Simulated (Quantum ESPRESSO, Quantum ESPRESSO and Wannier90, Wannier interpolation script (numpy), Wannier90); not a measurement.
## AlRh: Hall response under strain

How sensitive is the Hall response of AlRh to the lattice?

Method: PBE, plane waves, spinors with spin–orbit coupling; Wannier interpolation, in Quantum ESPRESSO and Wannier90.

## 1. The starting structure

The structure is cubic, space group Pm-3m (No. 221). Conventional cell: a = 2.977 Å, b = 2.977 Å, c = 2.977 Å, α = 90.00°, β = 90.00°, γ = 90.00°. Al has 8 Rh at 2.58 Å nearest. Nearest to Rh lie 8 Al at 2.58 Å. Farther neighbours are not listed.

Coordinates:

```cif
data_structure
_symmetry_space_group_name_H-M 'Pm-3m'
_symmetry_Int_Tables_number 221
_cell_length_a 2.9773
_cell_length_b 2.9773
_cell_length_c 2.9773
_cell_angle_alpha 90.000
_cell_angle_beta 90.000
_cell_angle_gamma 90.000
_cell_volume 26.39
loop_
_atom_site_label
_atom_site_type_symbol
_atom_site_symmetry_multiplicity
_atom_site_Wyckoff_symbol
_atom_site_fract_x
_atom_site_fract_y
_atom_site_fract_z
_atom_site_occupancy
Al1 Al 1 a 0.00000 0.00000 0.00000 1
Rh1 Rh 1 b 0.50000 0.50000 0.50000 1
```

The cell is taken from the Materials Project. The cell comes from a database of computed structures and need not be a phase that has been made.

## 2. Self-consistent run, Quantum ESPRESSO

Without spin–orbit coupling the spin Hall conductivity of a non-magnetic crystal vanishes, so the run uses two-component states. It also sets the energy scale for the windows of the Wannier step.

scf.in reads:

```
&control
  calculation = 'scf', prefix = 'w', outdir = './tmp', pseudo_dir = './pseudo'
/
&system
  ibrav = 0, nat = 2, ntyp = 2
  ecutwfc = 75
  occupations = 'smearing', smearing = 'fd', degauss = 0.003675
  nbnd = 37
  noncolin = .true., lspinorb = .true.
/
&electrons
  conv_thr = 1e-09, mixing_beta = 0.4, mixing_mode = 'plain', electron_maxstep = 100
/
CELL_PARAMETERS angstrom
 2.97732247 0.00000000 0.00000000
 0.00000000 2.97732247 0.00000000
 0.00000000 0.00000000 2.97732247
ATOMIC_SPECIES
 Al 1.0 Al.upf
 Rh 1.0 Rh.upf
ATOMIC_POSITIONS crystal
 Al 0.00000000 0.00000000 0.00000000
 Rh 0.50000000 0.50000000 0.50000000
K_POINTS automatic
 7 7 7 0 0 0
```

Command:

```
OMP_NUM_THREADS=1 mpirun -n 4 pw.x -nk 4 -in scf.in > scf.out
```

Log:

```text
[excerpt: banner, timings and solver notes left out]
Program PWSCF v.7.5 starts
     bravais-lattice index     =            0
     lattice parameter (alat)  =       5.6263  a.u.
     unit-cell volume          =     178.1042 (a.u.)^3
     number of atoms/cell      =            2
     number of atomic types    =            2
     number of electrons       =        20.00
     number of Kohn-Sham states=           37
[...]
Called by electrons:
     Called by c_bands:
     Called by *egterg:
     Called by h_psi:
                                        0.00s GPU  (     225 calls)
     General routines
     Parallel routines
=------------------------------------------------------------------------------=
   JOB DONE.
=------------------------------------------------------------------------------=
=------------------------------------------------------------------------------=
   JOB DONE.
=------------------------------------------------------------------------------=
[key lines of the parts left out:]
!    total energy              =    -239.35497946 Ry
the Fermi energy is    17.1984 ev
convergence has been achieved in   9 iterations
```

Wall time 9.3 s (4 MPI ranks of Arm Neoverse V1, shared host).

Read from the output:

| Item | Value |
| --- | --- |
| Fermi energy | 17.20 eV |

The run, held to time reversal, converged; its Fermi energy lies at 17.20 eV on this program's zero.

## 3. States on the Wannier mesh

This interface needs every point of a uniform mesh, without symmetry, and many empty states for the outer window.

nscf.in reads:

```
&control
  calculation = 'nscf', prefix = 'w', outdir = './tmp', pseudo_dir = './pseudo', verbosity = 'low'
/
&system
  ibrav = 0, nat = 2, ntyp = 2
  ecutwfc = 75
  occupations = 'smearing', smearing = 'fd', degauss = 0.003675
  nbnd = 62
  noncolin = .true., lspinorb = .true.
  nosym = .true., noinv = .true.
/
&electrons
  conv_thr = 1e-09, mixing_beta = 0.4, mixing_mode = 'plain', electron_maxstep = 100, diago_full_acc = .true.
/
CELL_PARAMETERS angstrom
 2.97732247 0.00000000 0.00000000
 0.00000000 2.97732247 0.00000000
 0.00000000 0.00000000 2.97732247
ATOMIC_SPECIES
 Al 1.0 Al.upf
 Rh 1.0 Rh.upf
ATOMIC_POSITIONS crystal
 Al 0.00000000 0.00000000 0.00000000
 Rh 0.50000000 0.50000000 0.50000000
K_POINTS crystal
125
 0.0000000000 0.0000000000 0.0000000000 0.00800000
 0.0000000000 0.0000000000 0.2000000000 0.00800000
 0.0000000000 0.0000000000 0.4000000000 0.00800000
 ... (the rest of the uniform mesh)
```

Command:

```
OMP_NUM_THREADS=1 mpirun -n 4 pw.x -nk 4 -in nscf.in > nscf.out
```

Log:

```text
[excerpt: banner, timings and solver notes left out]
[banner, memory and clock lines left out]
     bravais-lattice index     =            0
     lattice parameter (alat)  =       5.6263  a.u.
     unit-cell volume          =     178.1042 (a.u.)^3
     number of atoms/cell      =            2
     number of atomic types    =            2
     number of electrons       =        20.00
     number of Kohn-Sham states=           62
     kinetic-energy cutoff     =      75.0000  Ry
     charge density cutoff     =     300.0000  Ry
[...]
Dense  grid:    15515 G-vectors     FFT dimensions: (  32,  32,  32)
     The potential is recalculated from file :
     ./tmp/w.save/charge-density
     Starting wfcs are   28 randomized atomic wfcs +   34 random wfcs
     Band Structure Calculation
     End of band structure calculation
     Number of k-points >= 100: set verbosity='high' to print the bands.
     the Fermi energy is    17.3389 ev
     (compare with:    17.1984 eV, computed in scf)
     XML data file, pseudopotentials, collected wavefunctions
                                        0.00s GPU  (    1244 calls)
                                        0.00s GPU  (    1244 calls)
```

Wall time 90 s (4 MPI ranks); 6 min of CPU time.

## 4. The interface to Wannier90

Overlaps between neighbouring points give spreads and the position operator; the spin matrices serve the spin current.

pw2wan.in reads:

```
&inputpp
  outdir = './tmp', prefix = 'w', seedname = 'w'
  write_mmn = .true., write_amn = .true., write_spn = .true., spn_formatted = .true.
/
```

Command:

```
OMP_NUM_THREADS=1 mpirun -n 4 pw2wannier90.x -in pw2wan.in > pw2wannier90.out
```

Log:

```text
[excerpt: banner, timings and solver notes left out]
[banner, memory and clock lines left out]
     Reading nscf_save data
     ./tmp/w.save/
     IMPORTANT: XC functional enforced from input :
     Exchange-correlation= PBE
                           (   1   4   3   4   0   0   0)
     Any further DFT definition will be discarded
     Please, verify this is what you really want
     Reading collected, re-writing distributed wavefunctions
      Spin CASE ( non-collinear )
  Wannier mode is: standalone
  -----------------
  *** Reading nnkp
  -----------------
[...]
0.000000    0.000000    0.000000  1  1  1    1.000000
[... cut ...]
  *** Compute  A projections
  Number of local k points =      125
  AMN calculated
  ---------------
  *** Compute  M
  ---------------
  Number of local k points =      125
  MMN calculated
  ------------------
  *** Compute  Spin
  ------------------
  Number of local k points =      125
  SPIN calculated
  *** Orbital terms are not computed
  *** SHC terms are not computed
  ----------------
  *** Write bands
  ----------------
  *** Plot info is not printed
  *** Parity info is not printed
  ------------
  *** Stop pp
  ------------
     Internal routines:
     Internal routines:
```

The job ended after 24 s (4 MPI ranks; 98 s of CPU time).

## 5. Wannier90

The subspace is chosen for smoothness across the zone with the frozen states kept; with no localisation steps the functions are the projections of the trial orbitals on that subspace.

w.win reads:

```
num_wann = 26
num_bands = 54
exclude_bands = 1-8
dis_win_max = 52.07
dis_froz_max = 20.2
dis_num_iter = 40
dis_conv_tol = 1e-7
dis_mix_ratio = 0.8
num_iter = 0
conv_tol = 1e-6
conv_window = 4
num_print_cycles = 50
guiding_centres = true
spinors = true
spn_formatted = true
write_u_matrices = true
begin projections
f=0.000000,0.000000,0.000000:s;p
f=0.500000,0.500000,0.500000:s;p;d
end projections
begin unit_cell_cart
ang
 2.97732247 0.00000000 0.00000000
 0.00000000 2.97732247 0.00000000
 0.00000000 0.00000000 2.97732247
end unit_cell_cart
begin atoms_frac
Al 0.00000000 0.00000000 0.00000000
Rh 0.50000000 0.50000000 0.50000000
end atoms_frac
mp_grid = 5 5 5
begin kpoints
 0.0000000000 0.0000000000 0.0000000000
 0.0000000000 0.0000000000 0.2000000000
 0.0000000000 0.0000000000 0.4000000000
 ... (the rest of the uniform mesh)
end kpoints
```

Command:

```
OMP_NUM_THREADS=1 mpirun -n 4 wannier90.x w > wannier90.out
```

Log:

```text
[excerpt: banners, tables of k-points and intermediate centres left out]
                                    SYSTEM
                                    ------
                              Lattice Vectors (Ang)
                    a_1     2.977322   0.000000   0.000000
                    a_2     0.000000   2.977322   0.000000
                    a_3     0.000000   0.000000   2.977322
                   Unit Cell Volume:      26.39232  (Ang^3)
                        Reciprocal-Space Vectors (Ang^-1)
                    b_1     2.110348   0.000000   0.000000
[...]
 All done: wannier90 exiting
```

Hardware: 4 MPI ranks.

Wannier90's subspace iteration was stopped at its cap, which is common practice; the check of the interpolation is the first test of the model.

Numbers from this step:

| Quantity | Value |
| --- | --- |
| gauge-invariant spread | 22.29 Å² |
| diagonal spread | 9.28e-5 Å² |
| off-diagonal spread | 15.58 Å² |
| total spread | 37.86 Å² |

Interpolated by postw90 (geninterp) along a path through the zone, the model misses the run's bands near the Fermi energy by 29 meV r.m.s. (98 meV at most).

## 6. Berry-phase sums

Now the model is summed over the zone. Several meshes show the convergence; the finer ones use the symmetry of the state to skip equivalent points.

A script takes Wannier90's subspace and gauge as they are, with no iterations of its own, and reads the exact spin matrices. Pairs of states closer than 0.02 eV are damped in the spin and orbital sums (the key broadening serves the optics alone). Meshes are rounded to multiples of the Wannier mesh, and the results are averaged over the point group, which imposes its zeros and equalities. 

berry.in reads:

```
seed = w
model = wannier90
reduce_mesh = true
fermi_energy = 17.19843
temperature = 300
threads = 4
electrons = 12
meshes = 35 35 35  70 70 70  105 105 105
outer_window = 6.21 52.07
frozen_window = 6.21 20.2
broadening = 0.1
```

Command:

```
python berry.py berry.in
```

Log:

```text
Wannier interpolation of Berry-phase quantities

 bands 54, functions 26, k-points 125 (5 5 5), neighbours 6
 states in the outer window: 46 to 52; frozen: 12 to 14
 subspace: Omega_I = 22.2886 A^2 [...]; least singular value of the projections 2.06e-01; [...]; share on the trial orbitals 0.9780
 total spread 37.8649 A^2
   n      centre (A)                     spread (A^2)
   1    0.0000    0.0000    0.0000     1.5311
   2    0.0000    0.0000    0.0000     1.5311
   3    0.0000    0.0000    0.0000     1.5477
   4    0.0000    0.0000    0.0000     1.5477
   5    0.0000    0.0000    0.0000     1.5477
   6    0.0000    0.0000    0.0000     1.5477
[...]
sums are averaged over 96 operations of the point group (48 with time reversal)
 Fermi level of the model for 12 electrons at 300 K: 17.3025 eV (+104 meV from the typed one)
 model ready after 5 s

 anomalous Hall conductivity at the Fermi level (S/cm)
   mesh            T = 0: yz          zx          xy    |  T: yz          zx          xy       seconds   points summed
   35   35   35          0.0         0.0         0.0  |         0.0         0.0         0.0      14.8     42875
   70   70   70          0.0         0.0         0.0  |         0.0         0.0         0.0       5.3     15000
  105  105  105          0.0         0.0         0.0  |         0.0         0.0         0.0      12.4     35750
 mesh 35 35 35: spin Hall z:xy x:yz y:zx      24.5      24.5      24.5; orbital    1353.4    1353.4    1353.4; Nernst   0.000   0.000   0.000
 mesh 70 70 70: spin Hall z:xy x:yz y:zx      23.2      23.2      23.2; orbital    1353.2    1353.2    1353.2; Nernst   0.000   0.000   0.000
 mesh 105 105 105: spin Hall z:xy x:yz y:zx      23.7      23.7      23.7; orbital    1352.2    1352.2    1352.2; Nernst   0.000   0.000   0.000
 largest part removed by the averaging on the shifted mesh 35 35 35 (noise of model and mesh): ahc 0, shc 1, ohc 25

 at the Fermi level, T = 300 K: states below 12.000, density of states 0.459 /eV a cell
[...]
plasma energies xx yy zz (eV):    4.966    4.966    4.966
[...]
spin Hall conductivity ((hbar/e) S/cm); rows current, columns field
   x         0.0        0.0        0.0
             0.0        0.0       23.7
             0.0      -23.7        0.0
   y         0.0        0.0      -23.7
             0.0        0.0        0.0
            23.7        0.0        0.0
   z         0.0       23.7        0.0
           -23.7        0.0        0.0
             0.0        0.0        0.0
 orbital (atom-centred) Hall conductivity ((hbar/e) S/cm); rows current, columns field
   x         0.0        0.0        0.0
             0.0        0.0     1352.2
             0.0    -1352.2        0.0
   y         0.0        0.0    -1352.2
             0.0        0.0        0.0
          1352.2        0.0        0.0
   z         0.0     1352.2        0.0
         -1352.2        0.0        0.0
             0.0        0.0        0.0
[...]
done after 37 s
```

Wall time 38 s (4 threads); peak memory 0.4 GiB.

Counting electrons on the dense mesh moves the Fermi energy by +104 meV from the typed one; the mesh and smearing of the self-consistent run and the miss of the model all enter. All sums of the script use the moved value.

The model follows the run's bands within 1.5 eV of the Fermi energy to 29 meV r.m.s. and 98 meV at worst, inside the 50 and 400 meV that were set as limits.

On the meshes from coarse to fine the spin Hall component z:xy at 300 K reads 24, 23 and 24 (hbar/e) S/cm. The value is small, and the last step changes it by about 0.5.

T = 300 K, mesh [105, 105, 105]. Spin Hall conductivity, z:xy = x:yz = y:zx against shift of the Fermi energy, zero at the neutral filling:

shift of the Fermi energy (eV), spin Hall conductivity, z:xy = x:yz = y:zx ((hbar/e) S/cm) and a bar from the least value:
```
    -1.50         41 ############
    -1.40         34 ##########
    -1.30         30 ##########
    -1.20         27 #########
    -1.10         28 #########
    -1.00         31 ##########
    -0.90         38 ###########
    -0.80         51 ##############
    -0.65         95 ######################
    -0.55        140 ##############################
    -0.45        121 ###########################
    -0.35         90 #####################
    -0.25         65 ################
    -0.15         46 #############
    -0.05         31 ##########
     0.00         24 ########
     0.05         18 #######
     0.15          7 #####
     0.25         -2 ####
     0.35         -8 ##
     0.45        -14 #
     0.55        -19 #
     0.65        -22 
     0.80        -13 ##
     0.90          8 #####
     1.00         32 ##########
     1.10         51 ##############
     1.20         63 ################
     1.30         69 #################
     1.40         72 #################
     1.50         72 #################
```

## 7. SCF on spinors, Quantum ESPRESSO

The cell is changed (volume strain -0.080, counted from the unstrained cell), and the chain is run anew.

The cell differs from the one that the last finished run ended in (a 2.977 → 2.896 Å, b 2.977 → 2.896 Å, c 2.977 → 2.896 Å).

scf.in, as its differences from that of step 2:

```diff
@@ -14,5 +14,5 @@
 CELL_PARAMETERS angstrom
- 2.97732247 0.00000000 0.00000000
- 0.00000000 2.97732247 0.00000000
- 0.00000000 0.00000000 2.97732247
+ 2.89571057 0.00000000 0.00000000
+ 0.00000000 2.89571057 0.00000000
+ 0.00000000 0.00000000 2.89571057
 ATOMIC_SPECIES
```

Command:

```
OMP_NUM_THREADS=1 mpirun -n 4 pw.x -nk 4 -in scf.in > scf.out
```

Log:

```text
[excerpt: banner, timings and solver notes left out]
[banner, memory and clock lines left out]
     bravais-lattice index     =            0
     lattice parameter (alat)  =       5.4721  a.u.
     unit-cell volume          =     163.8559 (a.u.)^3
     number of atoms/cell      =            2
     number of atomic types    =            2
     number of electrons       =        20.00
     number of Kohn-Sham states=           37
[...]
The total energy is F=E-TS. E is the sum of the following terms:
     one-electron contribution =     -84.73269008 Ry
     hartree contribution      =      55.24558232 Ry
     xc contribution           =     -40.39111843 Ry
     ewald contribution        =    -169.46183960 Ry
     convergence has been achieved in   8 iterations
     XML data file, charge density, pseudopotentials, collected wavefunctions
                                        0.00s GPU  (     184 calls)
                                        0.00s GPU  (     184 calls)
[key lines of the parts left out:]
!    total energy              =    -239.34034149 Ry
the Fermi energy is    19.0118 ev
```

Elapsed: 8.1 s, on 4 MPI ranks; 32 s of CPU time.

This step gave:

```yaml
fermi_energy: 19.01 eV
```

The run, held to time reversal, converged; its Fermi energy lies at 19.01 eV on this program's zero.

## 8. Wannier90

Wannier90 is run for this member, with no localisation steps.

w.win, as its differences from that of step 5:

```diff
@@ -3,4 +3,4 @@
 exclude_bands = 1-8
-dis_win_max = 52.07
-dis_froz_max = 20.2
+dis_win_max = 55.66
+dis_froz_max = 22.01
 dis_num_iter = 40
@@ -22,5 +22,5 @@
 ang
- 2.97732247 0.00000000 0.00000000
- 0.00000000 2.97732247 0.00000000
- 0.00000000 0.00000000 2.97732247
+ 2.89571057 0.00000000 0.00000000
+ 0.00000000 2.89571057 0.00000000
+ 0.00000000 0.00000000 2.89571057
 end unit_cell_cart
```

Command:

```
OMP_NUM_THREADS=1 mpirun -n 4 wannier90.x w > wannier90.out
```

Log:

```text
[excerpt: banners, tables of k-points and intermediate centres left out]
                                    SYSTEM
                                    ------
                              Lattice Vectors (Ang)
                    a_1     2.895711   0.000000   0.000000
                    a_2     0.000000   2.895711   0.000000
                    a_3     0.000000   0.000000   2.895711
                   Unit Cell Volume:      24.28094  (Ang^3)
                        Reciprocal-Space Vectors (Ang^-1)
                    b_1     2.169825   0.000000   0.000000
[...]
 All done: wannier90 exiting
```

Wannier90's subspace iteration was stopped at its cap, which is common practice; the check of the interpolation is the first test of the model.

This step gave:

| Property | Result |
| --- | --- |
| gauge-invariant spread | 22.13 Å² |
| diagonal spread | 1.62e-4 Å² |
| off-diagonal spread | 15.62 Å² |
| total spread | 37.74 Å² |

Interpolated by postw90 (geninterp) along a path through the zone, the model misses the run's bands near the Fermi energy by 46 meV r.m.s. (119 meV at most).

(Continued in part 2 of 2.)

[Logs and program files are shortened in this print: banners, set-up blocks, solver, clock and traceback lines can be left out without a mark of their own.]

[Logs are printed without paths, hosts, clocks, repeated set-up lines and the standing remarks that a program may print on its own settings, such as how far it seeks lower states.]

[Hosts, paths, dates, database ids (printed as entryN), source tags and the programs' standing remarks are cut or masked in the printed files.]

[Where a cell is said to come from a database of computed structures, the database is the Materials Project.]

[Lattice constants of own cells that a recipe calls measured were typed without a cited source.]
